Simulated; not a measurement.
# Dielectric function and optical constants of GeSe, part 2 of 2

Aim: the dielectric function of GeSe, and the optical constants that follow from it. The cell comes from an older database entry, whose edges can differ from later determinations, mostly by under a per cent.

DFT, PBE, plane-wave PAW, default files, scalar-relativistic, independent-particle optical response without local fields.

So far. Step 2 (Ground state and bands): There is a gap, 0.67 eV on the path, so no carriers' term is needed. The cell is left with a pressure of 3.3 GPa and forces up to 0.22 eV/Å, as it stands unrelaxed at this level.

The database entry behind the starting cell differs from later determinations by our own check (about 0.3 % short), so it need not match the best structure at ambient conditions.

In doubt: the program warns that the response may not be converged on this k-mesh (step 4), which bears on dielectric and field responses.

## Step 3: Spectrum

With the density converged, the vertical transitions are summed over the zone.

This step: DFT, PBE, plane-wave PAW, default files, scalar-relativistic, independent-particle optical response without local fields.

input.yaml reads:

```yaml
crystal:
  lattice:
    - [10.79, 0.0, 0.0]
    - [0.0, 3.82, 0.0]
    - [0.0, 0.0, 4.38]
  atoms:
    - { symbol: Se, position: [0.148, 0.25, 0.503] }
    - { symbol: Se, position: [0.648, 0.25, 0.997] }
    - { symbol: Se, position: [0.352, 0.75, 0.003] }
    - { symbol: Se, position: [0.852, 0.75, 0.497] }
    - { symbol: Ge, position: [0.879, 0.25, 0.106] }
    - { symbol: Ge, position: [0.379, 0.25, 0.394] }
    - { symbol: Ge, position: [0.621, 0.75, 0.606] }
    - { symbol: Ge, position: [0.121, 0.75, 0.894] }
kpoints:
  mp_grid: { grid: [2, 6, 5] }
scf:
  occupations: { method: fixed }
hamiltonian:
  xc: pbe
  pseudopotentials: { kind: paw }
output:
  optics:
    e_range: [0, 14]
    de: 0.05
    sigma: 0.15
    nscf_kmesh: { grid: [2, 6, 6] }
    bands: { spectra_wanted_up_to: 14 }
```

Launch:

```
$ dft run input.yaml --threads 4 --pin off --max-ram 8192MiB --backend cpu --events-out ev --progress --plain --runs-dir out
```

Numbers of over 12 decimals in the logs are rounded to 6 here.

The log of the run:

```text
[...]
Crystal: 8 atoms, lattice volume = 180.534 Å³
Basis set: ecut = 420 eV, 3547 PW (Γ)
Bands: 72, of which v1, the nominal top of the filled ones, is band 60 counted from 1 (59 counted from 0)
Symmetry: 8 space group operations
[...]
k-points: 24 of 60
[...]
SCF iter   1: F=—  HF=-39057.907638 eV  |F-HF|=—  |Δ(HF+E_count)|=         —  Δρ=1.35e-3  dr2=3.96e-3  ethr=1.77e-3  ⟨swp⟩=4.9  Hψ=5216  notcnv=0  defer=227
[...]
SCF iter  10: F=-39057.906293 eV  HF=-39057.906293 eV  |F-HF|=7.28e-12  |Δ(HF+E_count)|=  8.00e-11  Δρ=2.43e-8  dr2=1.12e-12  ethr=1.00e-12  ⟨swp⟩=8.5  Hψ=5698  notcnv=0
SCF 1 converged in 10 iterations: F = -39057.906293 eV  dr2 = 1.12e-12
[...]
NSCF: frozen V_eff on 32 k-points
output.optics: what the bands over the 122 summed would add to eps1, eps2 and the energy-loss function is held between a lower and an upper bound (6 Lanczos steps). eps1, eps2 and their loss function (loss_summed_bands) are given on every row as the summed bands alone make them. Along an axis, on a row where the two bounds hold the loss function to about 1 % of the greater of itself and 0.5 % of |1/eps|, its cell (loss_completed) is given, with the completed eps1 and eps2 that it is formed of (a cell that is left empty reads nan in the table and null in the record). The two bounds hold it so along every axis on all 281 rows up to 14.000 eV. [rest of the remark cut]
SCF converged after 10 iterations
Free energy (F): -39057.906293 eV
[...]
Internal energy: -39057.906293 eV  (E = F + TS)
E sigma→0 (E₀):  -39057.906293 eV
Fermi energy:    8.799328 eV
[...]
--- Band table (eV; the first three rows and the last of 24) ---
  k-point 0: bands = [... 56 lower, 7.5564, 7.7853, 8.0657, 8.7980, 9.5306, 11.5433, 11.6337, 11.6556, ... 8 higher]
  k-point 1: bands = [... 56 lower, 7.5390, 7.5793, 8.4165, 8.6542, 9.7646, 10.7546, 11.3231, 11.5642, ... 8 higher]
  k-point 2: bands = [... 56 lower, 7.5506, 8.2294, 8.5113, 8.7993, 9.9009, 10.4912, 10.6547, 10.8614, ... 8 higher]
  k-point 23: bands = [... 56 lower, 7.3600, 7.3600, 7.3600, 7.3600, 11.5347, 11.5347, 11.5347, 11.5347, ... 8 higher]
```

Wall time 4.9 min (4 threads of AMD EPYC 7R43, shared host); peak memory 2.7 GiB; 16 min of CPU time.

This step gave:

- electronic dielectric constant ε∞, mean over x, y and z (by symmetry where fewer were run): 18.65
- absorption onset, first axis (α over 10⁴ cm⁻¹, or the direct gap if that lies higher): 1.168 eV
- main peak of Im epsilon, first axis: 3.849 eV
- photocurrent from vertical transitions in a film 500 nm thick on a perfect mirror (two passes), AM1.5G, no front reflection, all carriers collected: 40.91 mA/cm²
- least direct gap on the mesh: 0.7327 eV
- bands summed: 122
- spectra valid up to: 21.76 eV
- program's estimate of the k-sum error in Im epsilon: 0.1 %
- electrons in the f-sum: 42.93

The Im ε has structure finer than the step of the table below, so its rows give means over 0.25 eV, whole bins alone (the curve runs from 0 to 14 eV). Peaks (eV: height): E ∥ x 2.050: 21.3, 3.850: 22.8; E ∥ y 2.400: 31.8; E ∥ z 2.950: 30.7.

Table of Im ε by photon energy; means over each step:

```tsv
photon energy (eV)	E ∥ x	E ∥ y	E ∥ z
0.25	0	0	0
0.50	7.7e-5	0	0.00428
0.75	0.00534	1.8e-4	0.0977
1.00	0.160	0.0195	0.701
1.25	2.04	0.423	3.15
1.50	8.07	4.11	7.98
1.75	15.4	13.2	12.2
2.00	20.1	22.2	14.2
2.25	18.6	30.0	16.9
2.50	16.9	30.8	20.6
2.75	16.6	29.1	26.5
3.00	17.3	27.9	29.7
3.25	20.5	24.8	27.1
3.50	21.5	22.7	27.3
3.75	22.2	21.7	24.1
4.00	21.0	18.8	20.0
4.25	17.8	14.7	16.3
4.50	15.7	11.9	12.9
4.75	14.2	10.6	10.5
5.00	12.7	10.1	8.92
5.25	11.8	9.07	7.98
5.50	11.0	8.68	7.25
5.75	9.04	8.11	6.26
6.00	6.73	6.23	5.30
6.25	5.46	5.03	4.61
6.50	4.36	4.03	4.07
6.75	3.50	3.67	3.89
7.00	3.19	3.40	3.23
7.25	3.35	2.84	2.76
7.50	3.36	2.87	2.69
7.75	3.21	3.21	2.76
8.00	2.96	3.16	2.79
8.25	2.81	2.89	2.79
8.50	2.66	2.62	3.07
8.75	2.57	2.75	3.35
9.00	3.01	2.86	3.23
9.25	3.18	2.49	2.76
9.50	2.89	2.29	2.33
9.75	3.00	2.18	2.21
10.00	2.69	1.96	2.13
10.25	2.27	1.86	2.13
10.50	1.92	1.83	2.11
10.75	1.59	1.67	2.13
11.00	1.41	1.47	2.05
11.25	1.32	1.31	1.81
11.50	1.21	1.17	1.59
11.75	1.11	1.07	1.38
12.00	0.976	0.997	1.20
12.25	0.830	0.893	1.06
12.50	0.715	0.814	0.914
12.75	0.644	0.775	0.800
13.00	0.620	0.679	0.735
13.25	0.583	0.609	0.679
13.50	0.548	0.569	0.618
13.75	0.528	0.532	0.570
```

Table of Re ε by photon energy:

```tsv
photon energy (eV)	E ∥ x	E ∥ y	E ∥ z
0.0	17.8	19.6	18.5
0.5	18.5	20.3	19.3
1.0	21.5	23.0	22.6
1.5	28.8	32.3	27.0
2.0	20.7	32.2	23.4
2.5	13.3	14.3	21.9
3.0	12.7	4.39	9.88
3.5	7.08	-0.815	1.21
4.0	-1.24	-6.66	-6.62
4.5	-3.50	-6.38	-8.06
5.0	-4.70	-4.97	-6.45
5.5	-6.02	-4.63	-5.46
6.0	-6.74	-6.01	-4.86
6.5	-5.35	-4.78	-3.80
7.0	-3.36	-3.69	-3.39
7.5	-2.63	-2.26	-2.15
8.0	-2.35	-2.29	-1.60
8.5	-1.91	-2.05	-1.12
9.0	-1.16	-2.04	-1.85
9.5	-1.73	-1.93	-1.83
10.0	-2.27	-1.85	-1.44
10.5	-2.26	-1.67	-1.33
11.0	-1.86	-1.67	-1.55
11.5	-1.64	-1.47	-1.63
12.0	-1.48	-1.27	-1.47
12.5	-1.22	-1.07	-1.29
13.0	-0.934	-0.951	-1.02
13.5	-0.744	-0.739	-0.832
14.0	-0.572	-0.554	-0.634
```

Refractive index n and extinction k against photon energy:

```tsv
photon energy (eV)	n, E ∥ x	k, E ∥ x	n, E ∥ y	k, E ∥ y
0.0	4.22	0	4.42	0
0.5	4.30	0	4.50	0
1.0	4.64	0.0107	4.79	0.00103
1.5	5.41	0.727	5.69	0.327
2.0	5.00	2.07	5.97	1.85
2.5	4.17	2.02	4.92	3.14
3.0	4.12	2.07	4.05	3.46
3.5	3.86	2.79	3.31	3.43
4.0	3.15	3.34	2.58	3.65
4.5	2.50	3.13	1.87	3.14
5.0	2.10	3.02	1.78	2.85
5.5	1.81	3.05	1.61	2.69
6.0	1.17	2.85	1.14	2.70
6.5	0.877	2.47	0.852	2.35
7.0	0.791	2.00	0.823	2.09
7.5	0.906	1.86	0.829	1.72
8.0	0.844	1.75	0.900	1.76
8.5	0.827	1.61	0.795	1.64
9.0	1.02	1.48	0.867	1.67
9.5	0.893	1.59	0.728	1.57
10.0	0.792	1.70	0.648	1.51
10.5	0.595	1.62	0.639	1.44
11.0	0.486	1.45	0.525	1.39
11.5	0.445	1.36	0.452	1.30
12.0	0.383	1.28	0.416	1.20
12.5	0.311	1.15	0.368	1.10
13.0	0.307	1.01	0.328	1.03
13.5	0.300	0.913	0.311	0.914
14.0	0.304	0.815	0.312	0.807
```

The reflectivity at normal incidence by photon energy; read off at these points:

```tsv
photon energy (eV)	E ∥ x (%)	E ∥ y (%)	E ∥ z (%)
0.000	38.1	39.8	38.8
0.250	38.3	40.0	39.0
0.500	38.8	40.5	39.6
0.750	39.8	41.4	40.7
1.000	41.6	42.9	42.6
1.250	44.9	45.3	45.0
1.500	48.0	49.3	47.0
1.750	49.3	52.2	47.4
2.000	50.4	54.1	47.6
2.250	47.3	56.1	48.7
2.500	45.8	56.2	50.5
2.750	45.4	55.7	53.7
3.000	46.0	56.8	56.4
3.250	49.3	56.4	55.4
3.500	50.8	56.4	58.1
3.750	52.5	57.6	60.0
4.000	55.6	60.5	60.8
4.200	54.7	60.8	61.6
4.250	54.7	60.8	61.8
4.450	54.7	59.3	62.2
4.500	54.6	58.7	62.2
4.750	54.7	56.1	60.9
5.000	55.1	55.1	59.8
5.250	55.1	56.3	57.9
5.500	57.9	54.1	57.9
5.750	61.7	59.4	59.2
5.950	63.6	61.7	58.6
6.000	63.5	61.6	58.3
6.250	63.0	62.4	57.9
6.350	63.2	62.7	57.6
6.500	63.6	61.9	55.6
6.750	62.0	57.9	54.6
7.000	56.0	57.2	56.0
7.250	50.3	56.4	53.0
7.500	48.8	47.3	46.8
7.750	48.8	45.1	42.2
8.000	47.8	46.3	40.3
8.250	45.8	48.1	37.4
8.500	44.2	46.2	34.6
8.750	39.9	41.4	37.0
9.000	35.1	44.7	41.9
9.250	41.1	47.8	45.4
9.500	41.5	46.6	45.1
9.750	42.8	47.5	42.8
10.000	48.1	48.1	40.8
10.250	51.3	47.1	40.0
10.500	53.9	46.3	39.2
10.750	55.7	49.7	39.9
11.000	54.9	50.9	42.8
11.250	53.7	51.9	46.2
11.500	54.6	52.2	48.4
11.750	54.6	52.1	50.6
12.000	56.7	51.8	51.7
12.250	58.2	53.0	52.4
12.500	59.0	52.2	54.5
12.600	58.8	51.5	54.7
12.750	57.8	51.5	54.2
13.000	55.2	53.5	53.2
13.250	54.4	52.7	52.6
13.500	52.5	51.3	52.3
13.750	50.5	50.0	50.9
14.000	48.6	47.4	49.0
```

Values under 1 per cm are given as 1. Absorption coefficient against photon energy:

```tsv
photon energy (eV)	E ∥ x (1/cm)	E ∥ y (1/cm)	E ∥ z (1/cm)
0.000	1	1	1
0.500	1	1	7.70
1.000	1084	104	6259
1.500	1.1e5	49714	1.2e5
2.000	4.2e5	3.7e5	2.8e5
2.500	5.1e5	8.0e5	5.1e5
3.000	6.3e5	1.1e6	1.0e6
3.500	9.9e5	1.2e6	1.3e6
4.000	1.4e6	1.5e6	1.5e6
4.500	1.4e6	1.4e6	1.6e6
5.000	1.5e6	1.4e6	1.5e6
5.500	1.7e6	1.5e6	1.5e6
6.000	1.7e6	1.6e6	1.5e6
6.500	1.6e6	1.5e6	1.4e6
7.000	1.4e6	1.5e6	1.4e6
7.500	1.4e6	1.3e6	1.3e6
8.000	1.4e6	1.4e6	1.3e6
8.500	1.4e6	1.4e6	1.3e6
9.000	1.4e6	1.5e6	1.5e6
9.500	1.5e6	1.5e6	1.5e6
10.000	1.7e6	1.5e6	1.4e6
10.500	1.7e6	1.5e6	1.5e6
11.000	1.6e6	1.6e6	1.6e6
11.500	1.6e6	1.5e6	1.6e6
12.000	1.6e6	1.5e6	1.6e6
12.500	1.5e6	1.4e6	1.5e6
13.000	1.3e6	1.4e6	1.4e6
13.500	1.2e6	1.3e6	1.3e6
14.000	1.2e6	1.1e6	1.2e6
```

At chosen wavelengths:

```tsv
wavelength (nm)	n x	k x	R (%) x	1/α x	n y	k y	R (%) y	1/α y
1550	4.45	0.001	40.1	177 µm	4.64	0.000	41.6	over 1 mm
1064	4.89	0.082	43.7	1.0 µm	4.99	0.012	44.3	7.2 µm
800	5.45	0.887	48.5	72 nm	5.80	0.458	50.0	139 nm
633	5.09	1.953	50.2	26 nm	5.97	1.724	53.7	29 nm
405	4.16	2.149	46.8	15 nm	3.91	3.476	56.8	9.3 nm
308	3.09	3.324	55.5	7.4 nm	2.52	3.631	60.6	6.7 nm
248	2.11	3.021	55.1	6.5 nm	1.78	2.852	55.1	6.9 nm
```

Rows near the edge hang on the gap, which this functional as a rule makes too small, and phonon-assisted absorption is left out.

In reflection the computed colour is light grey: x = 0.312, y = 0.327, luminous reflectivity 51 %.

The f-sum over the summed bands holds 42.9 of the cell's 120 electrons outside the frozen cores, 88 of which lie in bands more than 12 eV below the Fermi level, whose transitions come at higher energies. Up to 14 eV the strength has a mean oscillator energy of 4.0 eV, close to the main peak.

## Step 4: Static response with local fields

Perturbation theory gives the static response with local fields and the functional's kernel, and it needs no empty bands.

This step: DFT, PBE, plane-wave PAW, default files, scalar-relativistic, static field response by perturbation theory with local fields.

Changes to input.yaml since step 3:

```diff
@@ -21,8 +21,2 @@
   pseudopotentials: { kind: paw }
-output:
-  optics:
-    e_range: [0, 14]
-    de: 0.05
-    sigma: 0.15
-    nscf_kmesh: { grid: [2, 6, 6] }
-    bands: { spectra_wanted_up_to: 14 }
+dielectric: {}
```

The log of the run:

```text
[...]
Crystal: 8 atoms, lattice volume = 180.534 Å³
Basis set: ecut = 420 eV, 3547 PW (Γ), exchange–correlation on 160×60×60 points (8 copies of the dense FFT grid, shifted against one another)
Bands: 72, of which v1, the nominal top of the filled ones, is band 60 counted from 1 (59 counted from 0)
Symmetry: 8 space group operations
k-points: 32 of 60 (irreducible under 1 space group operation, time reversal used)
[...]
SCF iter   1: F=—  HF=-39057.907693 eV  |F-HF|=—  |Δ(HF+E_count)|=         —  Δρ=1.35e-3  dr2=3.96e-3  ethr=1.77e-3  ⟨swp⟩=4.9  Hψ=6945  notcnv=0  defer=307
[...]
SCF iter   9: F=-39057.906321 eV  HF=-39057.906321 eV  |F-HF|=5.82e-11  |Δ(HF+E_count)|=   1.12e-9  Δρ=1.66e-7  dr2=3.55e-11  ethr=1.00e-12  ⟨swp⟩=8.5  Hψ=9157  notcnv=0
SCF 1 converged in 9 iterations: F = -39057.906321 eV  dr2 = 3.55e-11
[...]
DFPT response loops at Γ: preconditioner auto → Resta (q_TF=auto, 2.549 Å⁻¹)  ε∞=9.1 (no band partly filled); β = 1.00, the filter's whole step (`scf.mixing.beta` (0.50) is not read by the response loops at its default; to damp them type it under 1.00, their step now; it binds the ground state too); Broyden in place of MSR1
── the response to a field inside a basis, on 6×14×12 k-points: an SCF that follows is theirs, and a resumed run solves both again ──
Bands: 61, of which v1, the nominal top of the filled ones, is band 60 counted from 1 (59 counted from 0)
k-points: 126
[...]
Eigensolver: Dense (126 Hₖ)
SCF iter   1: F=—  HF=-39057.791409 eV  |F-HF|=—  |Δ(HF+E_count)|=         —  Δρ=5.21e-4  dr2=4.45e-4  ethr=1.00e-1
[...]
SCF iter   5: F=-39057.791502 eV  HF=-39057.791502 eV  |F-HF|=4.03e-8  |Δ(HF+E_count)|=   3.26e-7  Δρ=5.16e-6  dr2=3.93e-8  ethr=7.09e-10
SCF 1 converged in 5 iterations: F = -39057.791502 eV  dr2 = 3.93e-8
[...]
WARN: field response: inside a basis, on 6×14×12 points, no mesh in reach settles it: take ε∞, Z* and everything formed from them with what they may err, as stated (eps_inf_uncertainty, zstar_uncertainty_e), and compare with field_mesh: kpoints on a denser kpoints.mp_grid
SCF converged after 9 iterations
Free energy (F): -39057.906321 eV
[...]
Internal energy: -39057.906321 eV  (E = F + TS)
E sigma→0 (E₀):  -39057.906321 eV
Fermi energy:    8.799327 eV
[...]
--- Band table (eV; the first three rows and the last of 32) ---
  k-point 0: bands = [... 56 lower, 7.5564, 7.7853, 8.0657, 8.7980, 9.5306, 11.5433, 11.6337, 11.6556, ... 8 higher]
  k-point 1: bands = [... 56 lower, 7.5390, 7.5793, 8.4165, 8.6542, 9.7646, 10.7546, 11.3231, 11.5642, ... 8 higher]
  k-point 2: bands = [... 56 lower, 7.5506, 8.2294, 8.5113, 8.7993, 9.9008, 10.4912, 10.6547, 10.8614, ... 8 higher]
  k-point 31: bands = [... 56 lower, 7.3600, 7.3600, 7.3600, 7.3600, 11.5347, 11.5347, 11.5347, 11.5347, ... 8 higher]
--- Dielectric response (ions clamped): 3 representative field directions + reference, inside a basis on a mesh of 1008 k-points (Σ response iterations 18) ---
  ε∞ (high-frequency dielectric tensor):
       16.298085     0.000000     0.000000
        0.000000    18.644732    -0.000000
        0.000000    -0.000000    17.082807
  Born effective charges Z* (e; rows j = field, columns β = displacement):
    site 0:
        -2.85054   -0.00000    0.62467
         0.00000   -3.37359    0.00000
         0.85051    0.00000   -2.73350
    site 1:
        -2.85054    0.00000   -0.62467
        -0.00000   -3.37359    0.00000
        -0.85051    0.00000   -2.73350
    site 2:
        -2.85054    0.00000   -0.62467
        -0.00000   -3.37359    0.00000
        -0.85051    0.00000   -2.73350
    site 3:
        -2.85054   -0.00000    0.62467
         0.00000   -3.37359    0.00000
         0.85051    0.00000   -2.73350
    site 4:
         2.85054   -0.00000   -0.05366
         0.00000    3.37359   -0.00000
         0.68793   -0.00000    2.73350
    site 5:
         2.85054    0.00000    0.05366
        -0.00000    3.37359   -0.00000
        -0.68793   -0.00000    2.73350
    site 6:
         2.85054    0.00000    0.05366
        -0.00000    3.37359   -0.00000
        -0.68793   -0.00000    2.73350
    site 7:
         2.85054    0.00000   -0.05366
         0.00000    3.37359   -0.00000
         0.68793   -0.00000    2.73350
  Z* charge neutrality: 5.308e-2 e pre-enforcement
  solved inside a basis spanned on kpoints, on 6×14×12 k-points transformed towards the longest dipole, which do not settle them: ε∞ is read to err by 7.2e-1, Z* by 4.5e-1 e (field_mesh: kpoints solves on kpoints); Z* is corrected for what the basis lacks
```

It took 6.1 min on 4 threads; peak memory 3.1 GiB.

Numbers from this step:

```
electronic dielectric constant ε∞, mean over x, y and z (by symmetry where fewer were run) : 17.34
```

ε∞ with local fields:

```
16.30  0.00  0.00
 0.00 18.64  0.00
 0.00  0.00 17.08
```

Diagonal elements. Born, by row:

```tsv
atom	Z*xx (e)	Z*yy (e)	Z*zz (e)
Se1	-2.851	-3.374	-2.734
Se2	-2.851	-3.374	-2.734
Se3	-2.851	-3.374	-2.734
Se4	-2.851	-3.374	-2.734
Ge5	2.851	3.374	2.734
Ge6	2.851	3.374	2.734
Ge7	2.851	3.374	2.734
Ge8	2.851	3.374	2.734
```

The principal values of the ε∞ with local fields are 16.30, 17.08 and 18.64.

## Step 5: Summary of results

| Quantity | Value |
| --- | --- |
| gap on the path | 0.672 eV |
| least direct gap on the path | 0.733 eV |
| electronic dielectric constant ε∞, mean over x, y and z (by symmetry where fewer were run) (independent particles) | 18.6 |
| absorption onset, first axis (α over 10⁴ cm⁻¹, or the direct gap if that lies higher) | 1.17 eV |
| main peak of Im epsilon, first axis | 3.85 eV |
| photocurrent from vertical transitions in a film 500 nm thick on a perfect mirror (two passes), AM1.5G, no front reflection, all carriers collected | 40.9 mA/cm² |
| electronic dielectric constant ε∞, mean over x, y and z (by symmetry where fewer were run) (static response with local fields) | 17.3 |

In words: At this level (PBE, independent particles) GeSe has a mean ε∞ = 18.6 (17.3 with local fields) and n = 4.45 at 1550 nm (E ∥ x); absorption sets in near 1.2 eV, and Im ε peaks at 3.8 eV (E ∥ x). The gap is indirect (0.67 eV), so absorption without phonons can begin only at the direct gap of 0.73 eV. The absorption coefficient passes 10⁴ cm⁻¹ only at 1.17 eV, 0.43 eV above the least direct gap: the lowest transitions are weak or forbidden for this polarisation, or few states take part. Distinct maxima of Im ε, read by a parabola through the highest points, lie at 2.06 eV (21) and 3.85 eV (23) for E ∥ x. The static values by axis are 17.84 (x), 19.57 (y), 18.54 (z). The f-sum over the summed bands holds 42.9 of the cell's 120 electrons outside the frozen cores, 88 of which lie in bands more than 12 eV below the Fermi level, whose transitions come at higher energies. Up to 14 eV the strength has a mean oscillator energy of 4.0 eV, close to the main peak. In reflection the computed colour is light grey: x = 0.312, y = 0.327, luminous reflectivity 51 %. With local fields and the functional's kernel the static response is 17.3 against 18.6 for independent particles (-7 %). In the base spectrum excitons and phonon-assisted transitions are missing, and so are local fields; PBE gaps are as a rule too small, which pulls the onset down and ε∞ up. In the base run ε includes the program's bounded estimate of what the bands above those summed add.

[Logs are printed without paths, hosts, clocks, repeated set-up lines and the standing remarks that a program may print on its own settings, such as how far it seeks lower states.]

[Hosts, paths, dates, database ids (printed as entryN), source tags and the programs' standing remarks are cut or masked in the printed files.]
